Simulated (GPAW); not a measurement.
# O K-edge XANES of BaVO3 (Pm-3m), part 2 of 2

Aim: the near-edge shape at the O K edge of BaVO3 (Pm-3m), and what the core hole does to it.

GPAW 26.7.0; X-ray absorption from dipole matrix elements to empty bands, plane-wave PAW LDA+U.

So far. Step 3 (Spectrum without a core hole, O atom 3): Main maxima below 24 eV (height): 0.2 eV (1.43), 2.8 eV (1.24), 4.8 eV (1.04), 7.6 eV (1.56) and 13.4 eV (1.49). A K edge sees empty p states; the first features are O p mixed into the empty d states of the V neighbours, and the broad ones above probably into the cations' higher empty bands. Step 4 (Supercell without a hole, the energy reference): The iterations didn't settle within their limit, so this step gives no result.

**5. Spectrum with XCH, O atom 3**

The holes are 6.9 Å apart. In GPAW the data set carries the hole's charge, so charge=0 means a charged cell and charge=-1 a neutral one. The excited electron is kept in the cell, where it fills the lowest empty states and screens the hole. After the field has converged, empty bands are computed with the density fixed and the dipole matrix elements are summed.

xas.py reads:

```python
import numpy as np
from ase import Atoms
from ase.parallel import parprint, paropen
from gpaw import GPAW, PW, FermiDirac, Mixer, MixerDif, setup_paths
from gpaw.test import gen
setup_paths.insert(0, '.')
gen('O', name='fch1s', xcname='LDA', corehole=(1, 0, 1), write_xml=True)
from gpaw.mpi import world
world.barrier()

atoms = Atoms('Ba4V4O12',
    cell=[[3.982485, 3.982485, 3.982485],
     [-3.982485, 3.982485, -3.982485],
     [-3.982485, -3.982485, 3.982485]],
    scaled_positions=[[0, 0, 0],
     [0, 0.5, 0.5],
     [0.5, 0, 0.5],
     [0.5, 0.5, 0],
     [0.5, 0, 0],
     [0.5, 0.5, 0.5],
     [0, 0, 0.5],
     [0, 0.5, 0],
     [0.25, 0, 0.75],
     [0.25, 0.5, 0.25],
     [0.75, 0, 0.25],
     [0.75, 0.5, 0.75],
     [0.5, 0.25, 0.25],
     [0.5, 0.75, 0.75],
     [0, 0.25, 0.75],
     [0, 0.75, 0.25],
     [0.25, 0.75, 0],
     [0.25, 0.25, 0.5],
     [0.75, 0.75, 0.5],
     [0.75, 0.25, 0]],
    magmoms=[0.0, 0.0, 0.0, 0.0, 2.0, 2.0, 2.0, 2.0, 0.0, 0.0, 0.0, 0.0, 0.0, 0.0, 0.0, 0.0, 0.0, 0.0, 0.0, 0.0],
    pbc=True)
atoms.calc = calc = GPAW(legacy_gpaw=True, mode=PW(500), xc='LDA', setups={'V': ':d,4', 8: 'fch1s'},
    kpts={'size': (3, 3, 3), 'gamma': True}, occupations=FermiDirac(0.1),
    charge=-1, mixer=MixerDif(0.05, 8, 50), maxiter=150,
    convergence={'density': 0.0001}, txt='scf.txt')
energy = atoms.get_potential_energy() + calc.get_reference_energy()
ef = calc.get_fermi_level()
out = dict(energy=energy, fermi=ef, forces=atoms.get_forces().tolist(), magmoms=atoms.get_magnetic_moments().tolist())
parprint(f'all-electron energy {energy:.4f} eV, Fermi level {ef:.4f} eV')
ev = np.array([[calc.get_eigenvalues(k, s) for k in range(len(calc.get_ibz_k_points()))] for s in range(calc.get_number_of_spins())])
out['homo'], out['lumo'], out['counts'] = ev[ev < ef].max(), ev[ev > ef].min(), sorted(set((ev < ef).sum((0, 2)).tolist()))
out['filled'] = (ev[:, 0] < ef).sum(1).tolist()

from ase.units import Ha
from gpaw.xas import dipole_matrix_elements
nb = int(calc.get_number_of_electrons() / 2) + 173
top, nb = nb, nb + 8 + nb // 12
nscf = calc.fixed_density(kpts={'size': (4, 4, 4), 'gamma': True}, nbands=nb,
    convergence={'bands': top, 'eigenstates': 1e-5}, maxiter=60, txt='nscf.txt')
cell = atoms.cell.array
ops = [cell.T @ U.T @ np.linalg.inv(cell.T) for U in nscf.wfs.kd.symmetry.op_scc]
E = np.arange(-6, 34, 0.1)
fwhm = np.interp(E, [4, 25], [0.9, 3.5])
Y, X, zero, highest = 0, 0, 1e9, 1e9
for spin in range(nscf.get_number_of_spins()):
    wfs = nscf.wfs
    A = dipole_matrix_elements(wfs.setups[8])
    eps = np.zeros((wfs.kd.nibzkpts, nb))
    d = np.zeros((3, A.shape[1], wfs.kd.nibzkpts, nb), complex)
    for kpt in wfs.kpt_u:
        if kpt.s == spin and 8 in kpt.P_ani:
            eps[kpt.k] = kpt.eps_n * Ha
            d[:, :, kpt.k] = (kpt.weight * wfs.nspins / 2) ** 0.5 * np.inner(A, kpt.P_ani[8])
    world.sum(eps)
    world.sum(d)
    T = np.einsum('amkn,bmkn->abkn', d, d.conj()).real
    T = sum(np.einsum('ai,ijkn,bj->abkn', R, T, R) for R in ops) / len(ops)
    empty = eps > ef
    zero, highest = min(zero, eps[empty].min()), min(highest, eps[:, top - 1].min())
    lines = [(eps, T, empty)] if spin == 0 else lines + [(eps, T, empty)]
for eps, T, empty in lines:
    f = np.einsum('aakn->akn', T).reshape(3, -1)
    x = eps.ravel() - zero
    w = np.interp(x, E, fwhm) / 2.35482
    g = np.exp(-0.5 * ((E[:, None] - x) / w) ** 2) / (w * (2 * np.pi) ** 0.5)
    Y = Y + (f * empty.ravel()) @ g.T
    X = X + (f * ~empty.ravel()) @ g.T
out.update(E=E.round(2).tolist(), xas=Y.tolist(), xes=X.tolist(), zero=zero, valid=highest - zero, nk=len(eps), nb=nb)
for i in range(0, len(E), 10):
    parprint(f'{E[i]:7.2f}', *(f'{v:10.3e}' for v in Y[:, i]))
import json
with paropen('out.json', 'w') as f:
    json.dump(out, f)
```

Started as:

```bash
OMP_NUM_THREADS=1 mpirun -n 4 gpaw python xas.py
```

Numbers of over 12 decimals in the logs are rounded to 6 here.

What it wrote:

```text
Input parameters:
  charge: -1
  convergence: {density: 0.0001}
  kpts: {gamma: True,
         size: (3, 3, 3)}
  maxiter: 150
  mixer: {backend: pulay,
          beta: 0.05,
          method: difference,
          nmaxold: 8,
          weight: 50}
  mode: {ecut: 500.0,
         name: pw}
  occupations: {fixmagmom: False,
                name: fermi-dirac,
                width: 0.1}
  setups: {8: fch1s,
           V: :d,4}

Initialize ...

[... PAW data sets ...]

Reference energy: -1011285.731643  # eV

Spin-polarized calculation.
Initial magnetic moment: 8.000000

[... convergence settings ...]
Symmetries present (total): 4
  [... symmetry matrices ...]

27 k-points: 3 x 3 x 3 Monkhorst-Pack grid
8 k-points in the irreducible part of the Brillouin zone
       k-points in crystal coordinates                weights
   0:     0.00000000    0.00000000    0.00000000          1/27
   1:     0.00000000    0.33333333    0.00000000          2/27
   2:     0.33333333   -0.33333333    0.33333333          2/27
   3:     0.33333333    0.00000000   -0.33333333          2/27
   4:     0.33333333    0.00000000    0.00000000          8/27
   5:     0.33333333    0.33333333   -0.33333333          4/27
   6:     0.33333333    0.33333333    0.00000000          4/27
   7:     0.33333333    0.33333333    0.33333333          4/27

Wave functions: Plane wave expansion
  Cutoff energy: 500.000 eV
  Number of coefficients (min, max): 6392, 6459
  Pulay-stress correction: 0.000000 eV/Ang^3 (de/decut=0.000000)
  Using FFTW library
  Wavefunction extrapolation:
    Improved wavefunction reuse through dual PAW basis

Occupation numbers: Fermi-Dirac:
  width: 0.1000  # eV

Eigensolver
   Davidson(niter=2)

Densities:
  Coarse grid: 36*36*36 grid
  Fine grid: 72*72*72 grid
  Total Charge: 0.000000

Density mixing:
  Method: difference
  Backend: pulay
  Linear mixing parameter: 0.05
  old densities: 8
  Width of damping distribution: 1.1
  Damping of long wavelength oscillations: 50

[... Hamiltonian set-up ...]
Number of atoms: 20
Number of atomic orbitals: 120
Number of bands in calculation: 108
Number of valence electrons: 165
Bands to converge: occupied

... initialized

Initializing position-dependent things.

Density initialized from atomic densities
Creating initial wave functions:
  108 bands from LCAO basis set

               O         O
                O Ba      O
          O O  V    O    V
             O       Ba

       O    V  O
        Ba      O Ba
          O    V

Atomic positions and initial magnetic moments

Positions:
   0 Ba     0.000000    0.000000    0.000000    ( 0.0000,  0.0000,  0.0000)
   1 Ba    -3.982485    0.000000    0.000000    ( 0.0000,  0.0000,  0.0000)
   2 Ba     0.000000    0.000000    3.982485    ( 0.0000,  0.0000,  0.0000)
   3 Ba     0.000000    3.982485    0.000000    ( 0.0000,  0.0000,  0.0000)
   4 V      1.991243    1.991243    1.991243    ( 0.0000,  0.0000,  2.0000)
   5 V     -1.991243    1.991243    1.991243    ( 0.0000,  0.0000,  2.0000)
   6 V     -1.991243   -1.991243    1.991243    ( 0.0000,  0.0000,  2.0000)
[...]
17 O     -1.991243    0.000000    1.991243    ( 0.0000,  0.0000,  0.0000)
  18 O     -1.991243    3.982485    1.991242    ( 0.0000,  0.0000,  0.0000)
  19 O      1.991242    3.982485    1.991242    ( 0.0000,  0.0000,  0.0000)

Unit cell:
           periodic     x           y           z      points  spacing
  1. axis:    yes    3.982485    3.982485    3.982485    36     0.1564
  2. axis:    yes   -3.982485    3.982485   -3.982485    36     0.1564
  3. axis:    yes   -3.982485   -3.982485    3.982485    36     0.1564

  Lengths:   6.897866   6.897866   6.897866
  Angles:  109.471221 109.471221 109.471221

Effective grid spacing dv^(1/3) = 0.1756

iter:   1  -203.427700                   +8.0576
iter:   2  -198.022292   -0.64  -1.02    +5.9173
[...]
iter: 107  -182.087003c  -6.31  -4.16c   +5.0013
iter: 108  -182.086987c  -7.65c -4.44c   +5.0012

Converged after 108 iterations.

Dipole moment: (-0.387888, -0.387888, 0.000000) |e|*Ang

Total magnetic moment: (0.000000, 0.000000, 5.001237)
Local magnetic moments:
   0 Ba ( 0.000000,  0.000000, -0.002307)
   1 Ba ( 0.000000,  0.000000, -0.002278)
   2 Ba ( 0.000000,  0.000000, -0.002307)
   3 Ba ( 0.000000,  0.000000, -0.002278)
   4 V  ( 0.000000,  0.000000,  1.541882)
   5 V  ( 0.000000,  0.000000,  1.077291)
   6 V  ( 0.000000,  0.000000,  1.541882)
   7 V  ( 0.000000,  0.000000,  1.077291)
   8 O  ( 0.000000,  0.000000, -0.150272)
   9 O  ( 0.000000,  0.000000, -0.043418)
  10 O  ( 0.000000,  0.000000, -0.076076)
  11 O  ( 0.000000,  0.000000, -0.043418)
  12 O  ( 0.000000,  0.000000, -0.026243)
  13 O  ( 0.000000,  0.000000, -0.026243)
  14 O  ( 0.000000,  0.000000, -0.026243)
  15 O  ( 0.000000,  0.000000, -0.026243)
  16 O  ( 0.000000,  0.000000, -0.026243)
  17 O  ( 0.000000,  0.000000, -0.026243)
  18 O  ( 0.000000,  0.000000, -0.026243)
  19 O  ( 0.000000,  0.000000, -0.026243)

Energy contributions relative to reference atoms: (reference = -1011285.731643)

Kinetic:        +91.100323
Potential:     -100.261217
External:        +0.000000
XC:            -172.914569
Entropy (-ST):   -0.144716
Local:           +0.060834
SIC:             +0.000000
--------------------------
Free energy:   -182.159345
Extrapolated:  -182.086987

Spin contamination: 2.175708 electrons
Showing only first 2 kpts
                      Up                     Down
 Kpt  Band  Eigenvalues  Occupancy  Eigenvalues  Occupancy
  0    80      7.31931    0.99911      9.66960    0.00000
  0    81      7.31966    0.99910      9.67204    0.00000
  0    82      7.41554    0.99766     10.09951    0.00000
  0    83      7.51344    0.99381     10.75783    0.00000

  1    80      7.14221    0.99985      9.92547    0.00000
  1    81      7.46974    0.99599     10.05932    0.00000
  1    82      7.49530    0.99483     10.77373    0.00000
  1    83      7.52398    0.99312     10.92449    0.00000

Fermi level: 8.02125

No gap
No difference between direct/indirect transitions

Forces in eV/Ang:
  0 Ba   -0.42064   -0.42064    0.00000
  1 Ba    0.41982   -0.41982    0.00000
  2 Ba    0.42064    0.42064    0.00000
  3 Ba   -0.41982    0.41982    0.00000
  4 V     0.00000    0.00000    2.95079
  5 V    -0.00000   -0.00000    0.00000
  6 V     0.00000    0.00000   -2.95079
[...]
17 O     0.00063    0.06991    0.32137
 18 O    -0.00063   -0.06991    0.32137
 19 O     0.00063    0.06991   -0.32137
Scalar-relativistic atomic LDA calculation for O (Oxygen, Z=8)
Core hole in 1s state (1s occupation: 1.0)
300 radial gridpoints.
|------------------------------------------------|
|------------------------------------------------|
[... the atom generator's iteration count ...]

Energy contributions:
-------------------------
Kinetic:      +54.046737
XC:            -5.876031
Potential:   -102.458324
-------------------------
Total:        -54.287618

state      eigenvalue         ekin         rmax
-----------------------------------------------
1s^1.0 :   -21.731873    30.611423        0.127
2s^2.0 :    -1.594915     4.066245        0.801
2p^4.0 :    -1.067100     3.825706        0.682
-----------------------------------------------
(units: Bohr and Hartree)

Generating PAW setup
Kinetic energy of the core from tauc = 30.636371
Cutoffs:
rc(s)=1.300
rc(p)=1.130
rc(d)=1.170
rc(vbar)=1.300
rc(comp)=1.260
rc(nct)=1.300

Kinetic energy of the core states: 30.611423
Charge: 1.0
Core electrons: 1.0
Valence electrons: 6.0
Pseudo-core charge: 0.000198
Shape function alpha=6.299
Pseudo-electron charge 5.280306
state    eigenvalue         norm
--------------------------------
2s(2) :    -1.594915     1.065643
*s    :    -0.594915
2p(4) :    -1.067100     0.787205
*p    :    -0.067100
*d    :     0.000000
--------------------------------

Diagonalizing with gridspacing h=0.050

state   all-electron     PAW
-------------------------------
2s:      -1.594915    -1.596334
2p:      -1.067100    -1.073375
*d:                   -0.060686
*f:                   -0.013559
-------------------------------
all-electron energy -1011467.8186 eV, Fermi level 8.0213 eV
  -6.00  4.672e-59  4.672e-59  1.130e-62
  -5.00  1.169e-42  1.169e-42  2.553e-46
  -4.00  3.189e-29  3.189e-29  6.139e-33
  -3.00  9.550e-19  9.550e-19  1.571e-22
  -2.00  3.178e-11  3.178e-11  4.281e-15
  -1.00  1.198e-06  1.198e-06  1.271e-10
  -0.00  5.254e-05  5.254e-05  1.419e-07
[...]
31.00  1.412e-04  1.412e-04  6.670e-05
  32.00  1.589e-04  1.589e-04  7.928e-05
  33.00  1.613e-04  1.613e-04  1.040e-04
```

Elapsed: 18 min, on 4 MPI ranks of Arm Neoverse V2, shared host; peak memory 1.1 GiB; 72 min of CPU time.

The O K spectrum, O atom 3, excited-electron core hole (neutral cell) (energy from the lowest empty level; intensity scaled to a mean of 1 over the first 20 eV):

| E (eV) | intensity |
| --- | --- |
| -2.0 | 0.00 |
| -1.5 | 0.00 |
| -1.0 | 0.01 |
| -0.5 | 0.10 |
| 0.0 | 0.29 |
| 0.5 | 0.16 |
| 1.0 | 0.05 |
| 1.5 | 0.06 |
| 2.0 | 0.10 |
| 2.5 | 0.15 |
| 3.0 | 0.23 |
| 3.5 | 0.50 |
| 4.0 | 1.07 |
| 4.5 | 1.23 |
| 5.0 | 1.11 |
| 5.5 | 1.39 |
| 6.0 | 1.62 |
| 6.5 | 1.73 |
| 7.0 | 1.65 |
| 7.5 | 1.62 |
| 8.0 | 1.63 |
| 8.5 | 1.38 |
| 9.0 | 0.90 |
| 9.5 | 0.52 |
| 10.0 | 0.40 |
| 10.5 | 0.47 |
| 11.0 | 0.68 |
| 11.5 | 1.02 |
| 12.0 | 1.43 |
| 12.5 | 1.70 |
| 13.0 | 1.74 |
| 13.5 | 1.60 |
| 14.0 | 1.43 |
| 14.5 | 1.30 |
| 15.0 | 1.24 |
| 15.5 | 1.21 |
| 16.0 | 1.18 |
| 16.5 | 1.11 |
| 17.0 | 1.04 |
| 17.5 | 0.98 |
| 18.0 | 0.96 |
| 18.5 | 0.96 |
| 19.0 | 0.94 |
| 19.5 | 0.88 |
| 20.0 | 0.78 |
| 20.5 | 0.67 |
| 21.0 | 0.56 |
| 21.5 | 0.48 |
| 22.0 | 0.43 |
| 22.5 | 0.41 |
| 23.0 | 0.41 |
| 23.5 | 0.42 |
| 24.0 | 0.44 |
| 24.5 | 0.45 |
| 25.0 | 0.46 |
| 25.5 | 0.48 |
| 26.0 | 0.50 |
| 26.5 | 0.52 |
| 27.0 | 0.55 |
| 27.5 | 0.58 |
| 28.0 | 0.61 |
| 28.5 | 0.65 |
| 29.0 | 0.70 |
| 29.5 | 0.76 |
| 30.0 | 0.82 |
| 30.5 | 0.89 |
| 31.0 | 0.97 |
| 31.5 | 1.04 |
| 32.0 | 1.10 |

Main maxima below 24 eV (height): 0.1 eV (0.29), 4.3 eV (1.26), 6.5 eV (1.73), 7.8 eV (1.64) and 12.8 eV (1.75). 

**6. What the core hole does**

Both curves are counted from their own zero, so only the shift of weight within the empty states shows.

| E (eV) | no hole | XCH |
| --- | --- | --- |
| -2.0 | 0.00 | 0.00 |
| -1.0 | 0.02 | 0.01 |
| 0.0 | 1.33 | 0.29 |
| 1.0 | 0.23 | 0.05 |
| 2.0 | 0.51 | 0.10 |
| 3.0 | 1.17 | 0.23 |
| 4.0 | 0.84 | 1.07 |
| 5.0 | 1.03 | 1.11 |
| 6.0 | 1.08 | 1.62 |
| 7.0 | 1.38 | 1.65 |
| 8.0 | 1.44 | 1.63 |
| 9.0 | 0.70 | 0.90 |
| 10.0 | 0.51 | 0.40 |
| 11.0 | 0.69 | 0.68 |
| 12.0 | 1.05 | 1.43 |
| 13.0 | 1.44 | 1.74 |
| 14.0 | 1.42 | 1.43 |
| 15.0 | 1.25 | 1.24 |
| 16.0 | 1.14 | 1.18 |
| 17.0 | 1.00 | 1.04 |
| 18.0 | 1.00 | 0.96 |
| 19.0 | 0.96 | 0.94 |
| 20.0 | 0.74 | 0.78 |
| 21.0 | 0.49 | 0.56 |
| 22.0 | 0.38 | 0.43 |
| 23.0 | 0.38 | 0.41 |
| 24.0 | 0.41 | 0.44 |
| 25.0 | 0.41 | 0.46 |
| 26.0 | 0.40 | 0.50 |
| 27.0 | 0.42 | 0.55 |
| 28.0 | 0.46 | 0.61 |
| 29.0 | 0.53 | 0.70 |
| 30.0 | 0.62 | 0.82 |
| 31.0 | 0.72 | 0.97 |
| 32.0 | 0.81 | 1.10 |

With each curve scaled to its own mean, the area from −2 to 6 eV with the hole is 3.6 against 5.6, and the centre of weight from −1 to 20 eV moves by +0.9 eV (first and strongest maxima below 20 eV: 0.2 eV (1.43), 7.6 eV (1.56) and 13.4 eV (1.49) without the hole, 0.1 eV (0.29), 6.5 eV (1.73), 7.8 eV (1.64) and 12.8 eV (1.75) with it): the near-edge weight falls against the higher-lying part.

**7. Summary of results**

* absorber and edge: O K, atom 3 of the ground-state input (counted from 1)
* surroundings: 2 V at 1.99 Å (linear, site symmetry 4/mmm)
* highest intensity below 16 eV: 12.8 eV above the zero, height 1.75

What this shows: The O K edge of atom 3, with 2 V at 1.99 Å (linear, site symmetry 4/mmm), has its highest intensity of the first 16 eV at 12.8 eV above the zero, 1.8 times the mean level of the first 20 eV (Gaussian full width 0.9 eV up to 4 eV, rising linearly to 3.5 eV at 25 eV). With each curve scaled to its own mean, the area from −2 to 6 eV with the hole is 3.6 against 5.6, and the centre of weight from −1 to 20 eV moves by +0.9 eV (first and strongest maxima below 20 eV: 0.2 eV (1.43), 7.6 eV (1.56) and 13.4 eV (1.49) without the hole, 0.1 eV (0.29), 6.5 eV (1.73), 7.8 eV (1.64) and 12.8 eV (1.75) with it): the near-edge weight falls against the higher-lying part. 1 further run of this session is left out of this account as redundant. The hole lies in one spin channel, while the script sums the empty states of both and takes the lower zero; where the two channels are split, this blurs and shifts the curve. The unit cell's mesh shows no gap over 0.35 eV. That is right for a metallic compound; for a small-gap or correlated insulator it would be the fault of the functional or of the assumed magnetic order, and the hole would be screened too well. The spins start ferromagnetically in a simple order, which needn't be the measured one; gap and edge can depend on it. The mesh is coarse (0.28 Å⁻¹ between points), so small maxima may be mesh ripples. The structure is a computed Materials Project entry and may be a hypothetical form.

[Banner, clock and machine lines of the logs are left out without a mark of their own.]

[Logs are printed without paths, hosts, clocks, repeated set-up lines and the standing remarks that a program may print on its own settings, such as how far it seeks lower states.]

[Hosts, paths, dates, database ids (printed as entryN), source tags and the programs' standing remarks are cut or masked in the printed files.]

[Lists of maxima count a maximum above −3 eV only where it reaches 4 % of the highest in the window and stands out from its surroundings by 2 % of it (1.5 % where it reaches 55 %); shoulders and weaker maxima are passed over, and of the rest the first, up to two pre-edge ones and the few strongest are named.]
